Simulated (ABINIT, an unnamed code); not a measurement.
An input for ABINIT 10.8.3 (BaO (Fm-3m)):

```
acell 3*1.0 Angstrom
rprim 
  -0.000000000000 2.750000000000 2.750000000000
  2.750000000000 -0.000000000000 2.750000000000
  2.750000000000 2.750000000000 -0.000000000000
ntypat 2
znucl 56 8
natom 2
typat 1 2
xred 
  0.000000000000 0.000000000000 0.000000000000
  0.500000000000 0.500000000000 0.500000000000
pp_dirpath "pseudos"
pseudos "Ba.upf, O.upf"
ecut 36
ngkpt 6 6 6
nshiftk 1
shiftk 0 0 0
kptopt 1
chksymbreak 0
istwfk *1
occopt 1
irdwfk 1
optdriver 4
nband 228
gwcalctyp 0
ecutsigx 36
symsigma 1
nkptgw 2
kptgw 
  0.5000000000 0.5000000000 0.0000000000
  0.0000000000 0.0000000000 0.0000000000
bdgw 
  6 10
  6 12
ecuteps 9.1
irdscr 1
ppmodel 1
indata_prefix "in"
outdata_prefix "out"
tmpdata_prefix "tmp"
```

The database entry behind the starting cell differs from later determinations by our own check (about 0.7 % short), so it need not match the best structure at ambient conditions.

```sh
OMP_NUM_THREADS=1 mpirun -n 8 abinit run.abi > log
```

How long will it take on 8 MPI ranks of Intel Xeon Platinum 8488C (Sapphire Rapids), shared host, and how much memory?

It took 38 s; on shared hardware allow 19 s to 76 s. Peak host memory was 3.5 GiB.

[Paths, hosts, dates, memory and timing lines, banners, echoed tables and standing remarks are left out of the program output.]

[Logs are printed without paths, hosts, clocks, repeated set-up lines and the standing remarks that a program may print on its own settings, such as how far it seeks lower states.]

[Runs of the session that timed out or met a known fault of the program may be left out.]

[Hosts, paths, dates, database ids (printed as entryN), source tags and the programs' standing remarks are cut or masked in the printed files.]

[G0W0 gaps are taken among the corrected bands and points alone; a level outside them can change the order at an edge.]

[Where the unnamed code stands beside ABINIT at settings called matched, ABINIT's density can come from a denser mesh and the files from another edition; pairs whose starting gaps differed by over 0.03 eV were left out, so agreement reads better than it is.]
